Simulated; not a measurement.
# CdSe (P6_3mc): the host for defect calculations, part 2 of 2

Aim: the runs on the perfect crystal CdSe (P6_3mc) that a defect calculation needs first.

Plane-wave PAW DFT, r2SCAN; relaxation of the host's cell and atoms; PAW set soft_1 (the session's first sound run).

So far. Step 3 (Dielectric tensors of the host): The principal values of the electronic dielectric tensor are 8.02, 8.02 and 8.09. The principal values of the static dielectric tensor are 11.43, 11.43 and 12.09.

## Step 6: Defect free supercell relaxed from its symmetric sites

This cell, the one that will hold the defects, is built from the relaxed host. Its coarser k-points can move the atoms a little, so it is relaxed from the symmetric sites, as the reference for the test of stability.

This step: plane-wave PAW DFT, r2SCAN; relaxation of the defect-free supercell from its symmetric sites; PAW set soft_1.

Input file pristine.symmetric/input.yaml:

```yaml
crystal:
  lattice:
    - [13.02269516, 0.0, 0.0]
    - [-6.51134758, 11.2779848343, 0.0]
    - [0.0, 0.0, 14.1593269417]
  atoms:
    - { symbol: Cd, position: [0.1111111111, 0.2222222222, 2.8612e-05] }
    - { symbol: Cd, position: [0.2222222222, 0.1111111111, 0.250028612] }
    - { symbol: Se, position: [0.1111111111, 0.2222222222, 0.187971388] }
    - { symbol: Se, position: [0.2222222222, 0.1111111111, 0.437971388] }
    - { symbol: Cd, position: [0.1111111111, 0.2222222222, 0.500028612] }
    - { symbol: Cd, position: [0.2222222222, 0.1111111111, 0.7500286119] }
    - { symbol: Se, position: [0.1111111111, 0.2222222222, 0.687971388] }
    - { symbol: Se, position: [0.2222222222, 0.1111111111, 0.937971388] }
    - { symbol: Cd, position: [0.1111111111, 0.5555555556, 2.8612e-05] }
    - { symbol: Cd, position: [0.2222222222, 0.4444444444, 0.250028612] }
    - { symbol: Se, position: [0.1111111111, 0.5555555556, 0.187971388] }
    - { symbol: Se, position: [0.2222222222, 0.4444444444, 0.437971388] }
    - { symbol: Cd, position: [0.1111111111, 0.5555555556, 0.500028612] }
    - { symbol: Cd, position: [0.2222222222, 0.4444444444, 0.7500286119] }
    - { symbol: Se, position: [0.1111111111, 0.5555555556, 0.687971388] }
    - { symbol: Se, position: [0.2222222222, 0.4444444444, 0.937971388] }
    - { symbol: Cd, position: [0.1111111111, 0.8888888889, 2.8612e-05] }
    - { symbol: Cd, position: [0.2222222222, 0.7777777778, 0.250028612] }
    - { symbol: Se, position: [0.1111111111, 0.8888888889, 0.187971388] }
    - { symbol: Se, position: [0.2222222222, 0.7777777778, 0.437971388] }
    - { symbol: Cd, position: [0.1111111111, 0.8888888889, 0.500028612] }
    - { symbol: Cd, position: [0.2222222222, 0.7777777778, 0.7500286119] }
    - { symbol: Se, position: [0.1111111111, 0.8888888889, 0.687971388] }
    - { symbol: Se, position: [0.2222222222, 0.7777777778, 0.937971388] }
    - { symbol: Cd, position: [0.4444444444, 0.2222222222, 2.8612e-05] }
    - { symbol: Cd, position: [0.5555555556, 0.1111111111, 0.250028612] }
    - { symbol: Se, position: [0.4444444444, 0.2222222222, 0.187971388] }
    - { symbol: Se, position: [0.5555555556, 0.1111111111, 0.437971388] }
    - { symbol: Cd, position: [0.4444444444, 0.2222222222, 0.500028612] }
    - { symbol: Cd, position: [0.5555555556, 0.1111111111, 0.7500286119] }
    - { symbol: Se, position: [0.4444444444, 0.2222222222, 0.687971388] }
    - { symbol: Se, position: [0.5555555556, 0.1111111111, 0.937971388] }
    - { symbol: Cd, position: [0.4444444444, 0.5555555556, 2.8612e-05] }
    - { symbol: Cd, position: [0.5555555556, 0.4444444444, 0.250028612] }
    - { symbol: Se, position: [0.4444444444, 0.5555555556, 0.187971388] }
    - { symbol: Se, position: [0.5555555556, 0.4444444444, 0.437971388] }
    - { symbol: Cd, position: [0.4444444444, 0.5555555556, 0.500028612] }
    - { symbol: Cd, position: [0.5555555556, 0.4444444444, 0.7500286119] }
    - { symbol: Se, position: [0.4444444444, 0.5555555556, 0.687971388] }
    - { symbol: Se, position: [0.5555555556, 0.4444444444, 0.937971388] }
    - { symbol: Cd, position: [0.4444444444, 0.8888888889, 2.8612e-05] }
    - { symbol: Cd, position: [0.5555555556, 0.7777777778, 0.250028612] }
    - { symbol: Se, position: [0.4444444444, 0.8888888889, 0.187971388] }
    - { symbol: Se, position: [0.5555555556, 0.7777777778, 0.437971388] }
    - { symbol: Cd, position: [0.4444444444, 0.8888888889, 0.500028612] }
    - { symbol: Cd, position: [0.5555555556, 0.7777777778, 0.7500286119] }
    - { symbol: Se, position: [0.4444444444, 0.8888888889, 0.687971388] }
    - { symbol: Se, position: [0.5555555556, 0.7777777778, 0.937971388] }
    - { symbol: Cd, position: [0.7777777778, 0.2222222222, 2.8612e-05] }
    - { symbol: Cd, position: [0.8888888889, 0.1111111111, 0.250028612] }
    - { symbol: Se, position: [0.7777777778, 0.2222222222, 0.187971388] }
    - { symbol: Se, position: [0.8888888889, 0.1111111111, 0.437971388] }
    - { symbol: Cd, position: [0.7777777778, 0.2222222222, 0.500028612] }
    - { symbol: Cd, position: [0.8888888889, 0.1111111111, 0.7500286119] }
    - { symbol: Se, position: [0.7777777778, 0.2222222222, 0.687971388] }
    - { symbol: Se, position: [0.8888888889, 0.1111111111, 0.937971388] }
    - { symbol: Cd, position: [0.7777777778, 0.5555555556, 2.8612e-05] }
    - { symbol: Cd, position: [0.8888888889, 0.4444444444, 0.250028612] }
    - { symbol: Se, position: [0.7777777778, 0.5555555556, 0.187971388] }
    - { symbol: Se, position: [0.8888888889, 0.4444444444, 0.437971388] }
    - { symbol: Cd, position: [0.7777777778, 0.5555555556, 0.500028612] }
    - { symbol: Cd, position: [0.8888888889, 0.4444444444, 0.7500286119] }
    - { symbol: Se, position: [0.7777777778, 0.5555555556, 0.687971388] }
    - { symbol: Se, position: [0.8888888889, 0.4444444444, 0.937971388] }
    - { symbol: Cd, position: [0.7777777778, 0.8888888889, 2.8612e-05] }
    - { symbol: Cd, position: [0.8888888889, 0.7777777778, 0.250028612] }
    - { symbol: Se, position: [0.7777777778, 0.8888888889, 0.187971388] }
    - { symbol: Se, position: [0.8888888889, 0.7777777778, 0.437971388] }
    - { symbol: Cd, position: [0.7777777778, 0.8888888889, 0.500028612] }
    - { symbol: Cd, position: [0.8888888889, 0.7777777778, 0.7500286119] }
    - { symbol: Se, position: [0.7777777778, 0.8888888889, 0.687971388] }
    - { symbol: Se, position: [0.8888888889, 0.7777777778, 0.937971388] }
basis:
  ecutwfc: 500
  xc_grid: 2
hamiltonian:
  xc: r2scan
  pseudopotentials: { kind: paw, paw: { folder: soft_1 } }
kpoints:
  mp_grid: { grid: [1, 1, 1], shift: [0.25, 0.25, 0.25] }
scf:
  occupations: { method: fermi_dirac, width: 0.01 }
  max_iter: 80
output:
  forces: true
relax:
  f_tol: 0.01
  max_steps: 60
  escape_saddle: false
checkpoint:
  write: "../pristine.symmetric.run"
  compress: false
  write_wavefunctions: false
  write_every: 100000
```

On the command line:

```
> dft run input.yaml --threads 32 --pin off --max-ram 56524MiB --backend cuda --events-out ev --progress --plain --runs-dir out --max-vram 78GiB
```

The log of the run:

```text
[...]
Crystal: 72 atoms, lattice volume = 2079.577 Å³
Basis set: ecut = 500 eV, 52785 PW (Γ), exchange–correlation on 192×192×216 points (8 copies of the dense FFT grid, shifted against one another)
Bands: 778, of which v1, the nominal top of the filled ones, is band 648 counted from 1 (647 counted from 0)
[...]
k-points: 1
[...]
SCF iter   8: F=-494925.805737 eV  HF=-494925.805736 eV  |F-HF|=9.78e-7  |Δ(HF+E_count)|=   3.03e-5  Δρ=7.05e-6  dr2=1.26e-6  dr2_τ=4.65e-8  ethr=1.93e-10  ⟨swp⟩=2.0  Hψ=2551  notcnv=0
SCF 1 converged in 8 iterations: F = -494925.805737 eV  dr2 = 1.26e-6
[...]
relax step   1: F+E_penalty+E_count = -494925.80573694 eV  Δ(F+E_penalty+E_count) = +0.000e0 eV  max|allowed force component| = 1.756e-2 eV/Å  Δτ_max = 0.0000 Å  (8 SCF iters, dr2 threshold 2.50e-6 eV [...]
[...]
SCF iter   1: F=—  HF=-494925.676318 eV  |F-HF|=—  |Δ(HF+E_count)|=         —  Δρ=8.11e-4  dr2=1.21e-2  dr2_τ=2.15e-1  ethr=8.64e-7  ⟨swp⟩=2.0  Hψ=2057  notcnv=0  defer=99
automatic band count: iteration 1 solves 751 bands in place of 778: the levels show a gap, and the empty bands left out lie too high to hold charge; the band table lists the bands solved (type scf.n_e [...]
[...]
relax step   2: F+E_penalty+E_count = -494925.80912293 eV  Δ(F+E_penalty+E_count) = -3.386e-3 eV  max|allowed force component| = 2.615e-3 eV/Å  Δτ_max = 0.0074 Å  (8 SCF iters, accepted)
[...]
SCF 3 converged in 2 iterations: F = -494925.809123 eV  dr2 = 7.27e-9
SCF converged after 2 iterations
[...]
```

Elapsed: 4.2 s, on 1 × NVIDIA GB200 with 32 threads of Arm Neoverse V2, shared host; peak memory 1.7 GiB; 10 s of CPU time.

Relaxation path:

```tsv
step	energy less that of the first step (eV)	largest force component (eV/Å)
1	0.0000	0.0176
2	-0.0034	0.0026
```

First to last step the energy falls by 0.003 eV; the largest move, 0.008 Å, is that of Cd61 and 34 other atoms alike.

## Step 7: Defect free supercell relaxed from displaced atoms

This step: plane-wave PAW DFT, r2SCAN; relaxation of the defect-free supercell from random displacements, a test of the host's stability; PAW set soft_1.

pristine.rattled/input.yaml, as its differences from pristine.symmetric/input.yaml of step 6:

```diff
@@ -93,6 +93,6 @@
   f_tol: 0.01
-  max_steps: 60
-  escape_saddle: false
+  max_steps: 120
+  random_displacement: { amplitude: 0.08, seed: 2014 }
 checkpoint:
-  write: "../pristine.symmetric.run"
+  write: "../pristine.rattled.run"
   compress: false
```

The log of the run:

```text
[...]
Crystal: 72 atoms, lattice volume = 2079.577 Å³
Basis set: ecut = 500 eV, 52785 PW (Γ), exchange–correlation on 192×192×216 points (8 copies of the dense FFT grid, shifted against one another)
Bands: 778, of which v1, the nominal top of the filled ones, is band 648 counted from 1 (647 counted from 0)
[...]
k-points: 1
[...]
SCF 1 converged in 9 iterations: F = -494924.380344 eV  dr2 = 5.07e-7
[...]
relax step   1: F+E_penalty+E_count = -494924.38034372 eV  Δ(F+E_penalty+E_count) = +0.000e0 eV  max|allowed force component| = 1.020e0 eV/Å  Δτ_max = 0.0000 Å  (9 SCF iters, dr2 threshold 2.50e-6 eV, [...]
[...]
relax step   5: F+E_penalty+E_count = -494925.80945225 eV  Δ(F+E_penalty+E_count) = -1.743e-3 eV  max|allowed force component| = 5.232e-3 eV/Å  Δτ_max = 0.0160 Å  (8 SCF iters, accepted)
[...]
SCF 6 converged in 2 iterations: F = -494925.809452 eV  dr2 = 2.91e-9
SCF converged after 2 iterations
[...]
```

The job ended after 8.2 s (1 × NVIDIA GB200 with 32 threads; peak memory 1.6 GiB; 19 s of CPU time).

Step by step:

```tsv
step	energy less that of the first step (eV)	largest force component (eV/Å)
1	0.0000	1.0198
2	-0.7511	1.0501
3	-1.4274	0.0240
4	-1.4274	0.0236
5	-1.4291	0.0052
```

The atoms that moved most (Å, from the sites as typed, ahead of the random displacement, the mean shift of all atoms taken out):

```tsv
atom	dx	dy	dz	length
Cd22	0.012	-0.004	-0.002	0.013
Cd1	-0.011	0.006	0.000	0.013
Cd65	-0.011	0.006	-0.002	0.013
Cd38	0.011	-0.005	-0.003	0.013
Cd46	0.011	-0.006	-0.002	0.013
Cd17	-0.011	0.005	-0.003	0.013
Cd30	0.011	-0.005	-0.002	0.012
Cd9	-0.011	0.006	-0.002	0.012
```

The relaxation ends 20 meV an atom lower than the displaced start, with a largest force component of 0.0052 eV/Å.

## Step 8: Results

| Item | Value |
| --- | --- |
| primitive cell vectors, lengths | 4.341, 4.341, 7.080 Å |
| electronic dielectric constant | principal values (8.02, 8.02, 8.09) |
| static dielectric constant | principal values (11.43, 11.43, 12.09) |
| gap on the k-mesh of the response run (PBEsol) | 0.48 eV |
| supercell relaxed in its symmetry less the displaced and relaxed one | 0.000 eV |
| energy an atom at one point at (¼, ¼, ¼) less that on the dense mesh | -0.014 eV |

**Reading.** Step 7: The energy fell by 1.429 eV from the randomly displaced start; against the sites as typed, Cd22 ends farthest off, by 0.01 Å, once the mean shift is taken out. The displaced cell ends within 0.01 eV of the symmetric one relaxed in its symmetry, so no lower structure shows in this supercell. The k-mesh can miss the band edges, so this gap is an upper bound at this level. All at zero temperature.

[Logs are printed without paths, hosts, clocks, repeated set-up lines and the standing remarks that a program may print on its own settings, such as how far it seeks lower states.]

[Hosts, paths, dates, database ids (printed as entryN), source tags and the programs' standing remarks are cut or masked in the printed files.]

[Runs of the host that timed out are not shown.]

[For some hosts the program warned that the k-mesh of the response run may be too coarse for force constants and the static dielectric constant; such warnings are not always shown.]

[The program warned that the k-mesh of a response run behind this text may be too coarse: force constants, and the static dielectric constant and all else formed from them, are not shown converged.]
